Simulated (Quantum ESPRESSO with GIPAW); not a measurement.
## Solid-state NMR of GaN by GIPAW

Wanted: NMR shieldings for each site of GaN.

Method: DFT, PBEsol, plane-wave PAW (pslibrary 1.0.0 recipes), scalar-relativistic, GIPAW; a patched development version of the program, in Quantum ESPRESSO with GIPAW 8.0dev (patched build).

## (1) Set-up

The structure is hexagonal, space group P6_3mc (No. 186). The conventional cell has a = 3.180 Å, b = 3.180 Å, c = 5.166 Å, α = 90.00°, β = 90.00°, γ = 120.00°. Nearest to Ga lie 4 N at 1.94 to 1.95 Å. Nearest to N lie 4 Ga at 1.94 to 1.95 Å. Farther neighbours and most contacts between anions are not listed.

Structure file:

```cif
data_structure
_symmetry_space_group_name_H-M 'P6_3mc'
_symmetry_Int_Tables_number 186
_cell_length_a 3.1800
_cell_length_b 3.1800
_cell_length_c 5.1660
_cell_angle_alpha 90.000
_cell_angle_beta 90.000
_cell_angle_gamma 120.000
_cell_volume 45.24
loop_
_atom_site_label
_atom_site_type_symbol
_atom_site_symmetry_multiplicity
_atom_site_Wyckoff_symbol
_atom_site_fract_x
_atom_site_fract_y
_atom_site_fract_z
_atom_site_occupancy
Ga1 Ga 2 b 0.66667 0.33333 0.49897 1
N1 N 2 b 0.66667 0.33333 0.87603 1
```

The cell is an entry of the Crystallography Open Database; it need not be the form that is stable at ambient conditions.

This structure had its atoms relaxed beforehand (DFT, PBEsol, plane-wave PAW (pslibrary 1.0.0 recipes), Quantum ESPRESSO with GIPAW), starting from the database entry, since shieldings follow bond lengths closely.

## (2) Ground state

GIPAW is a response on top of the ground state, so the wavefunctions come first. Their errors pass straight into the induced current, hence the tight threshold. No empty states are asked for: the response is solved without them. The mesh has a spacing of 0.23 Å⁻¹ at most. The PAW files were made with ld1.x from the pslibrary 1.0.0 recipes, with GIPAW reconstruction switched on.

File scf.in:

```
&control
  calculation = 'scf'
  prefix = 'x'
  outdir = './tmp/'
  pseudo_dir = './'
/
&system
  ibrav = 0
  nat = 4
  ntyp = 2
  ecutwfc = 70
  ecutrho = 420
  nbnd = 18
/
&electrons
  conv_thr = 1.0d-10
  mixing_beta = 0.7
  electron_maxstep = 100
/
ATOMIC_SPECIES
  Ga 69.723 Ga.pbesol-dn-kjpaw_psl.1.0.0-gipaw.UPF
  N 14.007 N.pbesol-n-kjpaw_psl.1.0.0-gipaw.UPF
CELL_PARAMETERS angstrom
  3.18000000 0.00000000 0.00000000
  -1.59000000 2.75396078 0.00000000
  0.00000000 0.00000000 5.16600000
ATOMIC_POSITIONS crystal
  Ga 0.66666667 0.33333333 0.49897065
  Ga 0.33333333 0.66666667 -0.00102935
  N 0.66666667 0.33333333 0.87602935
  N 0.33333333 0.66666667 0.37602935
K_POINTS automatic
  10 10 6 0 0 0
```

Launch:

```bash
$ mpirun -np 4 pw.x -nk 4 -in scf.in > scf.out
```

Output:

```text
[...]
as large as its charge; the limit is 4.5
     Functions over the limit replaced by smooth ones with the moment of the charge, as mend_augmentation asks: 1
[...]
as large as its charge; the limit is 4.5
     Functions over the limit replaced by smooth ones with the moment of the charge, as mend_augmentation asks: 2
     This moves results (see INPUT_PW). Waves and levels in the save fit builds from 8.0dev_s219 on
     using ibrav=0 with symmetry is DISCOURAGED, use correct ibrav instead

     bravais-lattice index     =            0
     lattice parameter (alat)  =       6.0093  a.u.
     unit-cell volume          =     305.3064 (a.u.)^3
     number of atoms/cell      =            4
     number of atomic types    =            2
     number of electrons       =        36.00
     number of Kohn-Sham states=           18
     kinetic-energy cutoff     =      70.0000  Ry
     charge density cutoff     =     420.0000  Ry
     scf convergence threshold =      1.0E-10
     mixing beta               =       0.7000
     number of iterations used =            8  plain     mixing
     Exchange-correlation= SLA-PW-PSX-PSC
                           (   1   4  10   8   0   0   0)
[...]
Ga               13.00    69.72300     Ga( 1.00)
     N                 5.00    14.00700     N ( 1.00)

     12 Sym. Ops. (no inversion) found ( 6 have fractional translation)
[...]
number of k points=    56
[...]
Dense  grid:    44457 G-vectors     FFT dimensions: (  40,  40,  64)

     Smooth grid:    24141 G-vectors     FFT dimensions: (  36,  36,  54)

     Initial potential from superposition of free atoms

     starting charge      35.9946, renormalised to      36.0000
     Starting wfcs are   26 randomized atomic wfcs

     Self-consistent Calculation

     iteration #  1     ecut=    70.00 Ry     beta= 0.70
     Davidson diagonalization with overlap
     ethr =  1.00E-02,  avg # of iterations =  1.2

     total energy              =    -605.05019412 Ry
     estimated scf accuracy    <       1.04600179 Ry

     iteration #  2     ecut=    70.00 Ry     beta= 0.70
     Davidson diagonalization with overlap
     ethr =  2.91E-03,  avg # of iterations =  5.9

     total energy              =    -605.52365500 Ry
     estimated scf accuracy    <       1.19356426 Ry

     iteration #  3     ecut=    70.00 Ry     beta= 0.70
     Davidson diagonalization with overlap
     ethr =  2.91E-03,  avg # of iterations =  2.4

     total energy              =    -605.74307925 Ry
     estimated scf accuracy    <       0.02909313 Ry

[...]
total energy              =    -605.79859621 Ry
[...]
iteration # 38     ecut=    70.00 Ry     beta= 0.70
     Davidson diagonalization with overlap
     ethr =  2.22E-11,  avg # of iterations =  5.4

     total energy              =    -605.79859622 Ry
     estimated scf accuracy    <          9.3E-10 Ry

     iteration # 39     ecut=    70.00 Ry     beta= 0.70
     Davidson diagonalization with overlap
     ethr =  2.59E-12,  avg # of iterations =  6.1

     End of self-consistent calculation
     [one-electron energies left out]

!    total energy              =    -605.79859622 Ry
     total all-electron energy =     -7988.727860 Ry
     estimated scf accuracy    <          8.6E-11 Ry

     The total energy is the sum of the following terms:
     one-electron contribution =    -179.72070671 Ry
     hartree contribution      =     129.50976035 Ry
     xc contribution           =     -87.58881665 Ry
     ewald contribution        =    -234.00386001 Ry
     one-center paw contrib.   =    -233.99497319 Ry

     convergence has been achieved in  39 iterations
[...]
JOB DONE.
```

The job ended after 81 s (4 MPI ranks of Arm Neoverse V1, shared host; peak memory 0.62 GiB).

It converged in 39 cycles to an estimated accuracy of 9e-11 Ry, on 56 irreducible k-points.

## (3) GIPAW: job nmr

A uniform field breaks periodicity, so gipaw.x applies it as a wave of small q and takes the limit. It solves for the first-order states, builds the induced current and gets the field at each nucleus by Biot–Savart; the PAW spheres add what the smooth waves miss near the nuclei. pawproj makes the reconstruction use the PAW data sets' own projectors.

File nmr.in:

```
&inputgipaw
  job = 'nmr'
  prefix = 'x'
  tmp_dir = './tmp/'
  restart_mode = 'from_scratch'
  verbosity = 'low'
  q_gipaw = 0.01
  spline_ps = .true.
  conv_threshold = 1.0d-11
  use_nmr_macroscopic_shape = .false.
  pawproj(1) = .true.
  pawproj(2) = .true.
/
```

Launch:

```bash
$ mpirun -np 4 gipaw.x -in nmr.in > nmr.out
```

Output:

```text
[banner, memory and clock lines left out]
[a note of our patched build left out]

     Parallelizing q-star over 1 images

     IMPORTANT: XC functional enforced from input :
     Exchange-correlation= PBESOL
                           (   1   4  10   8   0   0   0)
     Any further DFT definition will be discarded
     Please, verify this is what you really want

     In Ga.pbesol-dn-kjpaw_psl.1.0.0-gipaw.UPF the largest augmentation function (projectors 3 and 5, L = 1) is 7.7 times
     as large as its charge; the limit is 4.5
     Functions over the limit replaced by smooth ones with the moment of the charge, as in the saved run: 1

     In N.pbesol-n-kjpaw_psl.1.0.0-gipaw.UPF the largest augmentation function (projectors 1 and 4, L = 1) is 9.4 times
     as large as its charge; the limit is 4.5
     Functions over the limit replaced by smooth ones with the moment of the charge, as in the saved run: 2

[...]
WARNING: some symmetry operations do not permute x, y and z, so the susceptibility and the shape term are
     wrong: all shieldings move alike (in wurtzite BN nosym gave 13 and 6 ppm more at 3 and 6 points an axis).
     Run pw.x with nosym, and raise the mesh until the susceptibility stays

     alpha_pv=     32.1188 eV

     spline_ps is .false., expect some extrapolation errors

     q-space interpolation up to    84.00 Rydberg

     GIPAW job: nmr
     NMR macroscopic correction: no
[...]
Computing the magnetic susceptibility     isolve=0    ethr=  0.1000E-10
     Starting from scratch
     k-point #    1 of    56      pool #  1    cpu time:       0.9
[...]
End of magnetic susceptibility calculation

     f-sum rule (1st term):
           -20.7236          0.0000          0.0000
             0.0000        -20.7236          0.0000
             0.0000         -0.0000        -20.7152

     f-sum rule (2nd term):
            -0.5393         -0.0000          0.0000
            -0.0000         -0.5393          0.0000
             0.0000         -0.0000         -0.5463

     f-sum rule (should be   -21.2567):
           -21.2629          0.0000          0.0000
             0.0000        -21.2629          0.0000
             0.0000         -0.0000        -21.2615

[... susceptibilities left out ...]
     Contributions to the NMR chemical shifts: -------------------------------

     Macroscopic shape contribution in ppm:                    0.00
             0.0000          0.0000          0.0000
             0.0000          0.0000          0.0000
             0.0000          0.0000          0.0000

     Core contribution in ppm:

     Atom  1  Ga  pos: (  0.500000  0.288675  0.810592)  core sigma:        2361.94
     Atom  2  Ga  pos: ( -0.000000  0.577350 -0.001672)  core sigma:        2361.94
     Atom  3  N   pos: (  0.500000  0.288675  1.423134)  core sigma:         235.22
     Atom  4  N   pos: ( -0.000000  0.577350  0.610870)  core sigma:         235.22

     Bare contribution in ppm:

     Atom  1  Ga  pos: (  0.500000  0.288675  0.810592)  bare sigma:        -252.82
[...]
Atom  2  Ga  pos: ( -0.000000  0.577350 -0.001672)  bare sigma:        -252.82
[...]
Atom  3  N   pos: (  0.500000  0.288675  1.423134)  bare sigma:           2.31
[...]
Atom  4  N   pos: ( -0.000000  0.577350  0.610870)  bare sigma:           2.31
[...]
Diamagnetic contribution in ppm:

     Atom  1  Ga  pos: (  0.500000  0.288675  0.810592)  dia sigma:         254.19
[...]
Atom  2  Ga  pos: ( -0.000000  0.577350 -0.001672)  dia sigma:         254.19
[...]
Atom  3  N   pos: (  0.500000  0.288675  1.423134)  dia sigma:           6.46
[...]
Atom  4  N   pos: ( -0.000000  0.577350  0.610870)  dia sigma:           6.46
[...]
Paramagnetic contribution in ppm:

     Atom  1  Ga  pos: (  0.500000  0.288675  0.810592)  para sigma:       -2201.87
[...]
Atom  2  Ga  pos: ( -0.000000  0.577350 -0.001672)  para sigma:       -2201.87
[...]
Atom  3  N   pos: (  0.500000  0.288675  1.423134)  para sigma:         -95.47
[...]
Atom  4  N   pos: ( -0.000000  0.577350  0.610870)  para sigma:         -95.47
[...]
Paramagnetic US occ-occ contribution in ppm:

     Atom  1  Ga  pos: (  0.500000  0.288675  0.810592)  para_oo sigma:          -5.67
[...]
Atom  2  Ga  pos: ( -0.000000  0.577350 -0.001672)  para_oo sigma:          -5.67
[...]
Atom  3  N   pos: (  0.500000  0.288675  1.423134)  para_oo sigma:           5.84
[...]
Atom  4  N   pos: ( -0.000000  0.577350  0.610870)  para_oo sigma:           5.84
[...]
Paramagnetic US L_R Q_R contribution in ppm:

     Atom  1  Ga  pos: (  0.500000  0.288675  0.810592)  para_lq sigma:        1180.37
[...]
Atom  2  Ga  pos: ( -0.000000  0.577350 -0.001672)  para_lq sigma:        1180.37
[...]
Atom  3  N   pos: (  0.500000  0.288675  1.423134)  para_lq sigma:         -43.70
[...]
Atom  4  N   pos: ( -0.000000  0.577350  0.610870)  para_lq sigma:         -43.70
[...]
Total NMR chemical shifts in ppm: ---------------------------------------
     (adopting the Simpson convention for anisotropy and asymmetry)-----------

     Atom  1  Ga  pos: (  0.500000  0.288675  0.810592)  Total sigma:        1336.15
          1349.8933         -0.0000          0.0000
            -0.0000       1349.8933         -0.0000
             0.0000         -0.0000       1308.6581

     Ga      1    anisotropy:    -41.24    eta:    0.0000
[...]
Atom  2  Ga  pos: ( -0.000000  0.577350 -0.001672)  Total sigma:        1336.15
[... its tensor is left out ...]
     Atom  3  N   pos: (  0.500000  0.288675  1.423134)  Total sigma:         110.68
           107.3055          0.0000          0.0000
             0.0000        107.3055         -0.0000
             0.0000         -0.0000        117.4165

     N       3    anisotropy:     10.11    eta:    0.0000
[...]
Atom  4  N   pos: ( -0.000000  0.577350  0.610870)  Total sigma:         110.68
[... its tensor is left out ...]
```

Elapsed: 11 min, on 4 MPI ranks; peak memory 0.32 GiB; 44 min of CPU time.

The f-sum rule is met to 0.0062 of 21.3 (0.03 %). Converged shieldings require that this miss be small, but a small miss does not prove them. gipaw.x warns that with these symmetry operations the susceptibility and the shape term are unreliable; the other terms are not touched. This build smooths some augmentation functions of the files as it reads them, which, it says, moves results; by how much was not measured here.

From the symmetric part of each tensor, with principal values σ11 ≤ σ22 ≤ σ33: σ_iso is their mean, the span is σ33 − σ11 and the skew 3(σ_iso − σ22)/span. (gipaw.x prints an anisotropy in another convention.)

| site | atom no. | atoms in cell | σ_iso (ppm) | span (ppm) | skew |
| --- | --- | --- | --- | --- | --- |
| Ga | 1 | 2 | 1336 | 41 | -1.00 |
| N | 3 | 2 | 110.7 | 10.1 | 1.00 |

The macroscopic shape term is switched off. For a spherical sample the valence susceptibility of this run would add about -7 ppm to every site, a rough estimate, since the susceptibility converges slowly and lacks part of the PAW terms, above all in hexagonal and trigonal cells. Differences within the crystal don't depend on it, but shieldings of different compounds can't be compared to better than a few ppm without it.

An axis of order three or more runs through Ga and N, so two principal values coincide and the skew is ±1. In this run the largest span is that of Ga (site symmetry 3m), with principal values 1309, 1350 and 1350 ppm.

71Ga also has a quadrupolar coupling here. It is not given: on PAW files the efg job of this gipaw.x leaves out the augmentation charge of neighbouring atoms and can miss by tens of per cent.

## (4) NMR parameters by site

Covalently bonded atoms count as neighbours within 1.18 times the sum of their radii. Otherwise a cation's neighbours lie within 1.2 times its shortest bond (1.3 for large cations, each anion's radius taken off where they differ), and an anion's are the cations that count it.

| site | atom no. | atoms in cell | surroundings | bonds (Å) | σ_iso (ppm) |
| --- | --- | --- | --- | --- | --- |
| Ga | 1 | 2 | GaN4 | 1.94 to 1.95 | 1336 |
| N | 3 | 2 | bound to Ga4 | 1.94 to 1.95 | 110.7 |

Simulated spectrum: 15N static powder, 16.4 T (70.8 MHz), lines broadened by 1 ppm; the axis counts ppm from the isotropic position of N, as −Δσ; rigid lattice, with dipolar and J couplings left out.

offset (ppm), intensity and a bar:
```
      7.8       0.00 
      7.2       0.00 
      6.6       0.01 
      6.0       0.01 
      5.5       0.01 
      4.9       0.02 #
      4.3       0.08 ##
      3.8       0.42 ############
      3.2       0.98 #############################
      3.0       1.00 ##############################
      2.6       0.83 #########################
      2.0       0.62 ##################
      1.5       0.51 ###############
      0.9       0.44 #############
      0.3       0.40 ############
     -0.3       0.36 ###########
     -0.8       0.34 ##########
     -1.4       0.32 #########
     -2.0       0.30 #########
     -2.6       0.28 ########
     -3.2       0.27 ########
     -3.7       0.26 ########
     -4.3       0.25 #######
     -4.9       0.24 #######
     -5.5       0.23 #######
     -6.0       0.21 ######
     -6.6       0.14 ####
     -7.2       0.04 #
     -7.7       0.01 
     -8.3       0.00 
     -8.9       0.00 
     -9.4       0.00 
    -10.0       0.00 
    -10.6       0.00 
    -11.1       0.00
```

Most prominent maxima (ppm: height): 3.0: 1.00.

## (5) What came out

```json
{
 "15N shielding without shape term": "110.7 ppm",
 "71Ga shielding without shape term": "1336 ppm"
}
```

What this shows: 15N has one site (bound to Ga4), with isotropic shielding 110.7 ppm (shape term left out). A shift needs a reference, δ = σ_ref − σ, fixed on measured compounds; for 15N of this kind at this level too few were at hand, or they scattered too widely about a line, so none is given. No sound run at another cutoff or mesh is at hand, so convergence rests on the f-sum rule and on experience with these files. This build of gipaw.x prints that it is not audited and that its numbers are no references by themselves. It also reports spline_ps as false although the input sets it; why was not traced. pw.x warned of eigenvalues not converged in some cycles of 1 ground-state run, which then met the threshold.

[Banner, clock, file and message-heading lines were taken out of the pw.x and gipaw.x logs.]

[Logs are printed without paths, hosts, clocks, repeated set-up lines and the standing remarks that a program may print on its own settings, such as how far it seeks lower states.]

[Hosts, paths, dates, database ids (printed as entryN), source tags and the programs' standing remarks are cut or masked in the printed files.]

[Where no reference line passes its bar on scatter, no shift is given, so a measured shift of this compound may stand uncompared.]
